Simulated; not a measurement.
# TiAl2O5 (Cmcm): H_i (bond centre, by O), q = +1

One charge state (+1) of a hydrogen interstitial in TiAl2O5 (Cmcm), run in a cell of 64 host atoms with 1 H put in.

Method: plane-wave PAW DFT, LDA; relaxation and single points of a defect supercell at fixed charge in a uniform background.

### Step 1. The starting structure

The cell holds 65 atoms: 8 Ti, 16 Al, 40 O and 1 H. Cell: a = 7.148 Å, b = 9.270 Å, c = 9.542 Å, α = 90.0°, β = 90.0°, γ = 90.0°. It derives from TiAl2O5 (space group Cmcm). Nearest the centre at fractional (0.125, 0.336, 0.439): H65 at 0.00 Å, O20 at 0.92 Å, Al11 at 0.92 Å, O17 at 2.04 Å, O25 at 2.12 Å, O29 at 2.20 Å, O31 at 2.22 Å, Al10 at 2.31 Å. The cell carries charge +1.

As a file:

```xyz
65
Lattice="7.1478 0.0000 0.0000 0.0000 9.2700 0.0000 0.0000 0.0000 9.5420" Properties=species:S:1:pos:R:3 pbc="T T T"
Ti    0.0000    6.3626    2.3855
Ti    1.7870    1.7276    2.3855
Ti    0.0000    2.9075    7.1565
Ti    1.7870    7.5425    7.1565
Al    0.0000    5.9370    9.0034
Al    1.7870    1.3020    9.0034
Al    0.0000    3.3330    0.5386
Al    1.7870    7.9680    0.5386
Al    0.0000    5.9370    5.3097
Al    1.7870    1.3020    5.3097
Al    0.0000    3.3330    4.2324
Al    1.7870    7.9680    4.2324
O     0.0000    7.5332    0.6340
O     1.7870    2.8981    0.6340
O     0.0000    1.7369    8.9080
O     1.7870    6.3719    8.9080
O     0.0000    1.7369    5.4051
O     1.7870    6.3719    5.4051
O     0.0000    7.5332    4.1370
O     1.7870    2.8981    4.1370
O     0.0000    5.0520    1.1229
O     1.7870    0.4170    1.1229
O     0.0000    4.2180    8.4192
O     1.7870    8.8531    8.4192
O     0.0000    2.4632    2.3855
O     1.7870    7.0982    2.3855
O     0.0000    6.8069    7.1565
O     1.7870    2.1719    7.1565
O     0.0000    5.0520    3.6481
O     1.7870    0.4170    3.6481
O     0.0000    4.2180    5.8939
O     1.7870    8.8531    5.8939
Ti    3.5739    6.3626    2.3855
Ti    5.3609    1.7276    2.3855
Ti    3.5739    2.9075    7.1565
Ti    5.3609    7.5425    7.1565
Al    3.5739    5.9370    9.0034
Al    5.3609    1.3020    9.0034
Al    3.5739    3.3330    0.5386
Al    5.3609    7.9680    0.5386
Al    3.5739    5.9370    5.3097
Al    5.3609    1.3020    5.3097
Al    3.5739    3.3330    4.2324
Al    5.3609    7.9680    4.2324
O     3.5739    7.5332    0.6340
O     5.3609    2.8981    0.6340
O     3.5739    1.7369    8.9080
O     5.3609    6.3719    8.9080
O     3.5739    1.7369    5.4051
O     5.3609    6.3719    5.4051
O     3.5739    7.5332    4.1370
O     5.3609    2.8981    4.1370
O     3.5739    5.0520    1.1229
O     5.3609    0.4170    1.1229
O     3.5739    4.2180    8.4192
O     5.3609    8.8531    8.4192
O     3.5739    2.4632    2.3855
O     5.3609    7.0982    2.3855
O     3.5739    6.8069    7.1565
O     5.3609    2.1719    7.1565
O     3.5739    5.0520    3.6481
O     5.3609    0.4170    3.6481
O     3.5739    4.2180    5.8939
O     5.3609    8.8531    5.8939
H     0.8935    3.1145    4.1887
```

Screening for the image-charge correction: ε∞ = (4.04, 4.01, 4.42), ε0 = (10.47, 9.50, 23.16), from a response run on this crystal (DFPT, PBEsol) at that run's own cell.

The cell's shortest repeat is 7.1 Å.

### Step 2. Relaxing the atoms, LDA

Each atom starts 0.05 Å or so off its site in a random direction. Forces are taken at the zone centre alone. The cell holds 1 electron fewer than the neutral one, with a uniform background that keeps it neutral on the whole.

qp1.relax_smeared/input.yaml reads:

```yaml
crystal:
  lattice:
    - [3.57390704, 0.0, 0.0]
    - [0.0, 9.27001454, 0.0]
    - [0.0, 0.0, 9.54202635]
  atoms:
    - { symbol: Ti, position: [0.0, 0.68635935, 0.25] }
    - { symbol: Ti, position: [0.5, 0.18635935, 0.25] }
    - { symbol: Ti, position: [0.0, 0.31364065, 0.75] }
    - { symbol: Ti, position: [0.5, 0.81364065, 0.75] }
    - { symbol: Al, position: [0.0, 0.64045022, 0.94355071] }
    - { symbol: Al, position: [0.5, 0.14045022, 0.94355071] }
    - { symbol: Al, position: [0.0, 0.35954978, 0.05644929] }
    - { symbol: Al, position: [0.5, 0.85954978, 0.05644929] }
    - { symbol: Al, position: [0.0, 0.64045022, 0.55644929] }
    - { symbol: Al, position: [0.5, 0.14045022, 0.55644929] }
    - { symbol: Al, position: [0.0, 0.35954978, 0.44355071] }
    - { symbol: Al, position: [0.5, 0.85954978, 0.44355071] }
    - { symbol: O, position: [0.0, 0.81263695, 0.06644794] }
    - { symbol: O, position: [0.5, 0.31263695, 0.06644794] }
    - { symbol: O, position: [0.0, 0.18736305, 0.93355206] }
    - { symbol: O, position: [0.5, 0.68736305, 0.93355206] }
    - { symbol: O, position: [0.0, 0.18736305, 0.56644794] }
    - { symbol: O, position: [0.5, 0.68736305, 0.56644794] }
    - { symbol: O, position: [0.0, 0.81263695, 0.43355206] }
    - { symbol: O, position: [0.5, 0.31263695, 0.43355206] }
    - { symbol: O, position: [0.0, 0.54497918, 0.11767617] }
    - { symbol: O, position: [0.5, 0.04497918, 0.11767617] }
    - { symbol: O, position: [0.0, 0.45502082, 0.88232383] }
    - { symbol: O, position: [0.5, 0.95502082, 0.88232383] }
    - { symbol: O, position: [0.0, 0.26571169, 0.25] }
    - { symbol: O, position: [0.5, 0.76571169, 0.25] }
    - { symbol: O, position: [0.0, 0.73428831, 0.75] }
    - { symbol: O, position: [0.5, 0.23428831, 0.75] }
    - { symbol: O, position: [0.0, 0.54497918, 0.38232383] }
    - { symbol: O, position: [0.5, 0.04497918, 0.38232383] }
    - { symbol: O, position: [0.0, 0.45502082, 0.61767617] }
    - { symbol: O, position: [0.5, 0.95502082, 0.61767617] }
  supercell: [2, 1, 1]
  defects:
    - { interstitial: { symbol: H, position: [0.125, 0.335971, 0.438969] } }
total_charge: 1
basis:
  ecutwfc: 420
  xc_grid: 2
hamiltonian:
  xc: lda
kpoints:
  mp_grid: { grid: [1, 1, 1] }
scf:
  occupations: { method: fermi_dirac, width: 0.01 }
  max_iter: 60
output:
  forces: true
  charged_corrections: { epsilon: [4.04, 4.01, 4.42], static_epsilon: [10.47, 9.5, 23.16] }
relax:
  f_tol: 0.01
  max_steps: 80
  random_displacement: { amplitude: 0.05, seed: 7 }
checkpoint:
  write: "../qp1.relax_smeared.run"
  compress: false
  write_wavefunctions: true
  write_every: 100000
```

Run with:

```
> dft run input.yaml --threads 4 --pin off --max-ram 7536MiB --backend cpu --events-out ev --progress --plain --runs-dir out
```

Numbers of over 12 decimals in the logs are rounded to 6 here.

Output:

```text
[... repeated set-up lines and file paths are left out, and long positions are rounded to six places ...]
Engine: dft, x86_64-unknown-linux-gnu
Pseudopotentials: kind: paw
Pseudopotential: Ti, paw, valence charge 12, recommended cutoff 420 eV (normal), Ti.paw
Pseudopotential: Al, paw, valence charge 3, recommended cutoff 420 eV (normal), Al.paw
Pseudopotential: O, paw, valence charge 6, recommended cutoff 420 eV (normal), O.paw
Pseudopotential: H, paw, valence charge 1, recommended cutoff 420 eV (normal), H.paw
Functional definition: SPW92
  exchange = slater_x
  correlation = pw_c
Crystal: 65 atoms, lattice volume = 632.258 Å³
Basis set: ecut = 420 eV, 12331 PW (Γ), exchange–correlation on 96×128×128 points (8 copies of the dense FFT grid, shifted against one another)
Bands: 257, of which v1, the nominal top of the filled ones, is band 192 counted from 1 (191 counted from 0)
Symmetry: 1 space group operations
k-points: 1
Non-local potential: Ti, projectors of the file, l = 0: 3, l = 1: 2, l = 2: 3, l = 3: 1
Non-local potential: Al, projectors of the file, l = 0: 2, l = 1: 2, l = 2: 1
Non-local potential: O, projectors of the file, l = 0: 2, l = 1: 2, l = 2: 1
Non-local potential: H, projectors of the file, l = 0: 2, l = 1: 1
PAW form: soft (Blöchl's): semilocal exchange-correlation on the pseudo side does not see the compensation charge
PAW frozen core: Ti, regenerated for the run's functional, and the local potential with it (the file was generated under x = pbe(κ = 0.804, μ = 0.219515), c = pbe(β = 0.066725))
PAW frozen core: Al, regenerated for the run's functional, and the local potential with it (the file was generated under x = pbe(κ = 0.804, μ = 0.219515), c = pbe(β = 0.066725))
PAW frozen core: O, regenerated for the run's functional, and the local potential with it (the file was generated under x = pbe(κ = 0.804, μ = 0.219515), c = pbe(β = 0.066725))
PAW one-centre angular grid: Ti, 590 points (default); XC on 64 Gauss nodes
PAW one-centre angular grid: Al, 110 points (default); XC on 64 Gauss nodes
PAW one-centre angular grid: O, 110 points (default); XC on 64 Gauss nodes
PAW one-centre angular grid: H, 110 points (default); XC on 64 Gauss nodes
Initial density: superposition of atomic densities (neutral atoms scaled as one to the charged cell's electrons: chi_scale 0, normalization atom), corrected by the library's trained network
Initial wavefunctions: pseudopotential atomic-orbital guess
Functional: x = slater, c = lda
SCF iter   1: F=—  HF=-50130.513361 eV  |F-HF|=—  |Δ(HF+E_count)|=         —  Δρ=2.24e-2  dr2=4.09e0  ethr=1.77e-3  ⟨swp⟩=6.0  Hψ=1091  notcnv=0  defer=17
preconditioner: auto → Resta (q_TF=auto, 2.511 Å⁻¹)  ε∞=5.2  [insulator: Δε(μ)=2.428 eV  Ē_g=12.852 eV  σ=0.010 eV  W_gap=1.00  n_scr=160 (ndim 8)  ℏωp=26.4 eV  f_vac=0.051  D(μ)=0.00/eV (n_scr^D=0)  ε∞_Penn≈5.2]
SCF iter   2: F=—  HF=-50129.707467 eV  |F-HF|=—  |Δ(HF+E_count)|=   8.06e-1  Δρ=1.18e-2  dr2=9.16e-1  ethr=1.06e-3  ⟨swp⟩=2.0  Hψ=464  notcnv=0  defer=57
SCF iter   3: F=—  HF=-50129.524114 eV  |F-HF|=—  |Δ(HF+E_count)|=   1.83e-1  Δρ=4.84e-3  dr2=2.10e-1  ethr=2.39e-4  ⟨swp⟩=3.0  Hψ=329  notcnv=0  defer=57
SCF iter   4: F=—  HF=-50129.458311 eV  |F-HF|=—  |Δ(HF+E_count)|=   6.58e-2  Δρ=2.02e-3  dr2=4.82e-2  ethr=5.48e-5  ⟨swp⟩=3.0  Hψ=496  notcnv=0  defer=57
SCF iter   5: F=—  HF=-50129.442102 eV  |F-HF|=—  |Δ(HF+E_count)|=   1.62e-2  Δρ=6.20e-4  dr2=4.82e-3  ethr=1.26e-5  ⟨swp⟩=3.0  Hψ=470  notcnv=0  defer=57
SCF iter   6: F=—  HF=-50129.440632 eV  |F-HF|=—  |Δ(HF+E_count)|=   1.47e-3  Δρ=5.03e-4  dr2=1.69e-3  ethr=1.26e-6  ⟨swp⟩=3.0  Hψ=520  notcnv=0  defer=57
SCF iter   7: F=—  HF=-50129.441149 eV  |F-HF|=—  |Δ(HF+E_count)|=   5.17e-4  Δρ=1.37e-4  dr2=1.29e-4  ethr=4.40e-7  ⟨swp⟩=3.0  Hψ=369  notcnv=0  defer=57
SCF iter   8: F=—  HF=-50129.441128 eV  |F-HF|=—  |Δ(HF+E_count)|=   2.05e-5  Δρ=7.14e-5  dr2=3.62e-5  ethr=3.35e-8  ⟨swp⟩=2.0  Hψ=417  notcnv=0  defer=57
SCF iter   9: F=—  HF=-50129.441123 eV  |F-HF|=—  |Δ(HF+E_count)|=   5.51e-6  Δρ=2.48e-5  dr2=4.97e-6  ethr=9.44e-9  ⟨swp⟩=2.0  Hψ=360  notcnv=0  defer=57
SCF iter  10: F=-50129.441122 eV  HF=-50129.441122 eV  |F-HF|=8.10e-7  |Δ(HF+E_count)|=   4.89e-7  Δρ=1.33e-5  dr2=1.25e-6  ethr=6.51e-10  ⟨swp⟩=4.0  Hψ=803  notcnv=0
SCF 1 converged in 10 iterations: F = -50129.441122 eV  dr2 = 1.25e-6
  greatest PAW one-centre occupation: 0.999 electrons in one spin orbital (limit 2), on the Ti atom at site 3 (counted from 0), in its partial waves of l = 0
relax step   1: F+E_penalty+E_count = -50129.44112164 eV  Δ(F+E_penalty+E_count) = +0.000e0 eV  max|allowed force component| = 4.286e1 eV/Å  Δτ_max = 0.0000 Å  (10 SCF iters, dr2 threshold 2.50e-6 eV, accepted)
[... the SCF cycles and remarks between the steps are left out from here to the last step ...]
relax step   2: F+E_penalty+E_count = -50136.50252917 eV  Δ(F+E_penalty+E_count) = -7.061e0 eV  max|allowed force component| = 1.928e1 eV/Å  Δτ_max = 0.1140 Å  (7 SCF iters, dr2 threshold 1.00e-4 eV, accepted)
relax step   3: F+E_penalty+E_count = -50139.02095120 eV  Δ(F+E_penalty+E_count) = -2.518e0 eV  max|allowed force component| = 1.175e1 eV/Å  Δτ_max = 0.2000 Å  (7 SCF iters, dr2 threshold 1.00e-4 eV, accepted)
relax step   4: F+E_penalty+E_count = -50141.12785030 eV  Δ(F+E_penalty+E_count) = -2.107e0 eV  max|allowed force component| = 5.442e0 eV/Å  Δτ_max = 0.1953 Å  (7 SCF iters, dr2 threshold 1.00e-4 eV, accepted)
relax step   5: F+E_penalty+E_count = -50141.94030324 eV  Δ(F+E_penalty+E_count) = -8.125e-1 eV  max|allowed force component| = 2.826e0 eV/Å  Δτ_max = 0.2000 Å  (6 SCF iters, dr2 threshold 1.00e-4 eV, accepted)
relax step   6: F+E_penalty+E_count = -50142.47155567 eV  Δ(F+E_penalty+E_count) = -5.313e-1 eV  max|allowed force component| = 1.949e0 eV/Å  Δτ_max = 0.2000 Å  (6 SCF iters, dr2 threshold 1.00e-4 eV, accepted)
relax step   7: F+E_penalty+E_count = -50142.96663104 eV  Δ(F+E_penalty+E_count) = -4.951e-1 eV  max|allowed force component| = 1.679e0 eV/Å  Δτ_max = 0.1934 Å  (5 SCF iters, dr2 threshold 1.00e-4 eV, accepted)
relax step   8: F+E_penalty+E_count = -50143.39972832 eV  Δ(F+E_penalty+E_count) = -4.331e-1 eV  max|allowed force component| = 1.719e0 eV/Å  Δτ_max = 0.2000 Å  (6 SCF iters, dr2 threshold 1.00e-4 eV, accepted)
relax step   9: F+E_penalty+E_count = -50143.88389180 eV  Δ(F+E_penalty+E_count) = -4.842e-1 eV  max|allowed force component| = 4.323e-1 eV/Å  Δτ_max = 0.2000 Å  (6 SCF iters, dr2 threshold 1.00e-4 eV, accepted)
relax step  10: F+E_penalty+E_count = -50143.96121023 eV  Δ(F+E_penalty+E_count) = -7.732e-2 eV  max|allowed force component| = 3.064e-1 eV/Å  Δτ_max = 0.2000 Å  (7 SCF iters, dr2 threshold 1.18e-5 eV, accepted)
relax step  11: F+E_penalty+E_count = -50143.98080758 eV  Δ(F+E_penalty+E_count) = -1.960e-2 eV  max|allowed force component| = 3.254e-1 eV/Å  Δτ_max = 0.1147 Å  (7 SCF iters, dr2 threshold 5.94e-6 eV, accepted)
relax step  12: F+E_penalty+E_count = -50143.98530175 eV  Δ(F+E_penalty+E_count) = -4.494e-3 eV  max|allowed force component| = 3.186e-1 eV/Å  Δτ_max = 0.0456 Å  (5 SCF iters, dr2 threshold 5.32e-5 eV, accepted)
relax step  13: F+E_penalty+E_count = -50143.98261055 eV  Δ(F+E_penalty+E_count) = +2.691e-3 eV  max|allowed force component| = 4.736e-1 eV/Å  Δτ_max = 0.0362 Å  (4 SCF iters, dr2 threshold 9.73e-5 eV, rejected (line search))
relax step  14: F+E_penalty+E_count = -50143.98961431 eV  Δ(F+E_penalty+E_count) = -4.313e-3 eV  max|allowed force component| = 3.832e-2 eV/Å  Δτ_max = 0.0176 Å  (7 SCF iters, accepted)
relax step  15: F+E_penalty+E_count = -50143.99056750 eV  Δ(F+E_penalty+E_count) = -9.532e-4 eV  max|allowed force component| = 1.952e-2 eV/Å  Δτ_max = 0.0285 Å  (7 SCF iters, accepted)
SCF iter   1: F=—  HF=-50143.989861 eV  |F-HF|=—  |Δ(HF+E_count)|=         —  Δρ=2.08e-4  dr2=1.44e-4  ethr=2.13e-7  ⟨swp⟩=5.0  Hψ=587  notcnv=0  defer=58
SCF iter   2: F=—  HF=-50143.989872 eV  |F-HF|=—  |Δ(HF+E_count)|=   1.12e-5  Δρ=1.07e-4  dr2=3.62e-5  ethr=3.75e-8  ⟨swp⟩=2.0  Hψ=297  notcnv=0  defer=58
SCF iter   3: F=—  HF=-50143.990736 eV  |F-HF|=—  |Δ(HF+E_count)|=   8.64e-4  Δρ=5.20e-5  dr2=1.53e-5  ethr=9.42e-9  ⟨swp⟩=2.0  Hψ=359  notcnv=0  defer=58
SCF iter   4: F=—  HF=-50143.990733 eV  |F-HF|=—  |Δ(HF+E_count)|=   2.84e-6  Δρ=1.11e-5  dr2=8.70e-7  ethr=4.00e-9  ⟨swp⟩=2.0  Hψ=344  notcnv=0  defer=58
SCF iter   5: F=—  HF=-50143.990733 eV  |F-HF|=—  |Δ(HF+E_count)|=   1.02e-7  Δρ=5.36e-6  dr2=2.21e-7  ethr=2.27e-10  ⟨swp⟩=2.0  Hψ=319  notcnv=0  defer=58
SCF iter   6: F=-50143.990733 eV  HF=-50143.990733 eV  |F-HF|=1.25e-8  |Δ(HF+E_count)|=   2.87e-8  Δρ=1.83e-6  dr2=2.92e-8  ethr=2.60e-11  ⟨swp⟩=4.0  Hψ=714  notcnv=0
SCF 16 converged in 6 iterations: F = -50143.990733 eV  dr2 = 2.92e-8
relax step  16: F+E_penalty+E_count = -50143.99073328 eV  Δ(F+E_penalty+E_count) = -1.658e-4 eV  max|allowed force component| = 8.195e-3 eV/Å  Δτ_max = 0.0070 Å  (6 SCF iters, accepted)
NSCF: frozen V_eff on 1 k-points
the band table was solved once a step of the walk had ended and its energy, with any forces and stress, was formed, with the checks that follow a solve (1144 applications of the Hamiltonian). They found nothing against the state; [...]
SCF converged after 6 iterations
Free energy (F): -50143.990733 eV
Harris-Foulkes:  -50143.990733 eV  (|F-HF|=1.25e-8)
Internal energy: -50143.990733 eV  (E = F + TS)
E sigma→0 (E₀):  -50143.990733 eV
Fermi energy:    8.504237 eV
--- Per-component energies (eV) ---
  E_band       = -1809.476492
  E_kinetic    = 9705.284824
  E_local      = -24383.503936  (includes V_loc(G=0)·N_el)
  E_nonlocal   = 2208.556510
  E_hartree    = 9405.691914
  E_xc         = -4360.099036
  E_vxc        = -5246.636007  (∫ρ·V_xc dr)
  E_paw        = -20973.010883  (= ΣΔE_a)
  E_vpaw       = -2904.663335  (= ΣTr[D̂ρ^β])
  E_aug_tail   = 0.101254  (compensation charges beyond the density's cutoff)
  E_ewald      = -21754.387305
  E_core_change = 7.375927  (= ΣΔE_core)
  E_smearing   = -0.000000  (= −TS)
  E_closure    = 0.000000  (closes the sum)
  E_deformation_potential = 17.575296  (in the stress; not in F)
  Σ components = -50143.990733   (vs F -50143.990733, Δ=0.00e0)
--- Forces (eV/Å), atoms counted from 1 ---
  atom   1  Ti    -0.00062827     0.00066503    -0.00131684
  atom   2  Ti    -0.00003757     0.00194059     0.00318608
  [... 7 atoms left out ...]
  atom  10  Al    -0.00019756    -0.00761252     0.00702482
  atom  11  Al     0.00343518    -0.00629710     0.00476412
  [... 5 atoms left out ...]
  atom  17  O     -0.00208725    -0.00059461    -0.00184683
  [... 2 atoms left out ...]
  atom  20  O      0.00093002     0.00529369    -0.00426316
  [... 4 atoms left out ...]
  atom  25  O     -0.00547603     0.00053188    -0.00250202
  [... 3 atoms left out ...]
  atom  29  O     -0.00179870     0.00639242     0.00428769
  [... 1 atom left out ...]
  atom  31  O      0.00096219    -0.00004952     0.00044004
  [... 20 atoms left out ...]
  atom  52  O     -0.00144820     0.00067932     0.00253796
  [... 12 atoms left out ...]
  atom  65  H      0.00045502    -0.00111174    -0.00061144
  max |Σ_I F_I| component: 9.86e-5 eV/Å
--- Charged-cell corrections in eV (Makov–Payne, q = +1.000 e, ε = [10.470, 9.500, 23.160]) ---
  F (periodic)     = -50143.990733  (uncorrected; the corrections below are reported, never added to it)
  E_corr1          = +0.171081  (monopole, q²α_M/2ε̄L, of the cell on which ε is isotropic)
  F Makov-Payne    = -50143.819652  (F + E_corr1; no measured alignment; for a localised charge, not one spread in a band: unchecked)
  no potential alignment in this run, which stands beside a crystal: run the host's input off dft write-host-input, and read the two finished runs by dft place-levels (neither reads a slab, a wire or a sheet, whose cell leaves a vacuum)
--- Band table (eV) ---
  k-point 0: bands = ["-48.6254", "-48.5985", "-48.5760", "-48.5707", [... 249 left out ...] "17.7165", "17.7469", "17.7724", "17.9423"]
--- Relaxed structure (16 steps of the walk, 15 accepted, 0 SCFs on fresh bases) ---
  F+E_penalty+E_count = -50143.99073328 eV   max|allowed force component| = 8.195e-3 eV/Å
  atoms:
    - { symbol: Ti, position: [-0.001572, 0.686524, 0.247584] }
    - { symbol: Ti, position: [0.248611, 0.177829, 0.240396] }
    [... 7 atoms left out ...]
    - { symbol: Al, position: [0.248613, 0.134480, 0.564744] }
    - { symbol: Al, position: [-0.012888, 0.358981, 0.438982] }
    [... 5 atoms left out ...]
    - { symbol: O, position: [3.0563342606965596e-5, 0.186934, 0.564028] }
    [... 2 atoms left out ...]
    - { symbol: O, position: [0.248609, 0.337747, 0.453689] }
    [... 4 atoms left out ...]
    - { symbol: O, position: [0.003469, 0.258844, 0.255738] }
    [... 3 atoms left out ...]
    - { symbol: O, position: [-0.006765, 0.543926, 0.380194] }
    [... 1 atom left out ...]
    - { symbol: O, position: [0.002150, 0.453564, 0.615013] }
    [... 20 atoms left out ...]
    - { symbol: O, position: [0.748613, 0.309311, 0.431787] }
    [... 12 atoms left out ...]
    - { symbol: H, position: [0.248563, 0.411559, 0.531113] }
```

Wall time 34 s (4 threads of Intel Xeon Platinum 8488C (Sapphire Rapids), shared host); peak memory 0.88 GiB.

Step by step:

| step | energy less that of the first step (eV) | largest force component (eV/Å) |
| --- | --- | --- |
| 1 | 0.0000 | 42.8561 |
| 2 | -7.0614 | 19.2808 |
| 3 | -9.5798 | 11.7454 |
| 4 | -11.6867 | 5.4423 |
| 5 | -12.4992 | 2.8255 |
| 6 | -13.0304 | 1.9489 |
| 7 | -13.5255 | 1.6792 |
| 8 | -13.9586 | 1.7189 |
| 9 | -14.4428 | 0.4323 |
| 10 | -14.5201 | 0.3064 |
| 11 | -14.5397 | 0.3254 |
| 12 | -14.5442 | 0.3186 |
| 13 | -14.5415 | 0.4736 |
| 14 | -14.5485 | 0.0383 |
| 15 | -14.5494 | 0.0195 |
| 16 | -14.5496 | 0.0082 |

Relaxation step 13 was tried and not accepted.

The atoms that moved most (Å, from the sites as typed, ahead of the random displacement, the mean shift of all atoms taken out):

| atom | dx | dy | dz | length |
| --- | --- | --- | --- | --- |
| H65 | 0.879 | 0.707 | 0.880 | 1.431 |
| O20 | -0.014 | 0.239 | 0.193 | 0.307 |
| Ti2 | -0.014 | -0.073 | -0.091 | 0.118 |
| Al11 | -0.096 | 0.001 | -0.043 | 0.105 |
| Al10 | -0.014 | -0.049 | 0.080 | 0.095 |
| O57 | -0.048 | -0.058 | 0.055 | 0.093 |
| O30 | -0.014 | 0.079 | 0.028 | 0.084 |
| O25 | 0.021 | -0.058 | 0.055 | 0.083 |

The largest force component ends at 0.0082 eV/Å, within the tolerance of 0.01 eV/Å. The energy fell by 14.55 eV, counted from the randomly displaced start.

Neighbours of H65 at the end:

| atom | distance (Å) |
| --- | --- |
| O20 | 1.007 |
| O31 | 1.974 |
| O63 | 1.974 |
| Al11 | 2.122 |
| Al43 | 2.123 |
| O18 | 2.539 |
| Al10 | 2.588 |
| O29 | 2.629 |
| O61 | 2.629 |
| O28 | 2.644 |

[end of part 1 of 2]

[Logs are printed without paths, hosts, clocks, repeated set-up lines and the standing remarks that a program may print on its own settings, such as how far it seeks lower states.]

[Hosts, paths, dates, database ids (printed as entryN), source tags and the programs' standing remarks are cut or masked in the printed files.]

[A defect's name tells the site on which it was built; relaxed atoms can leave that site.]

[For some hosts the program warned that the k-mesh of the response run may be too coarse for force constants and the static dielectric constant; such warnings are not shown here.]
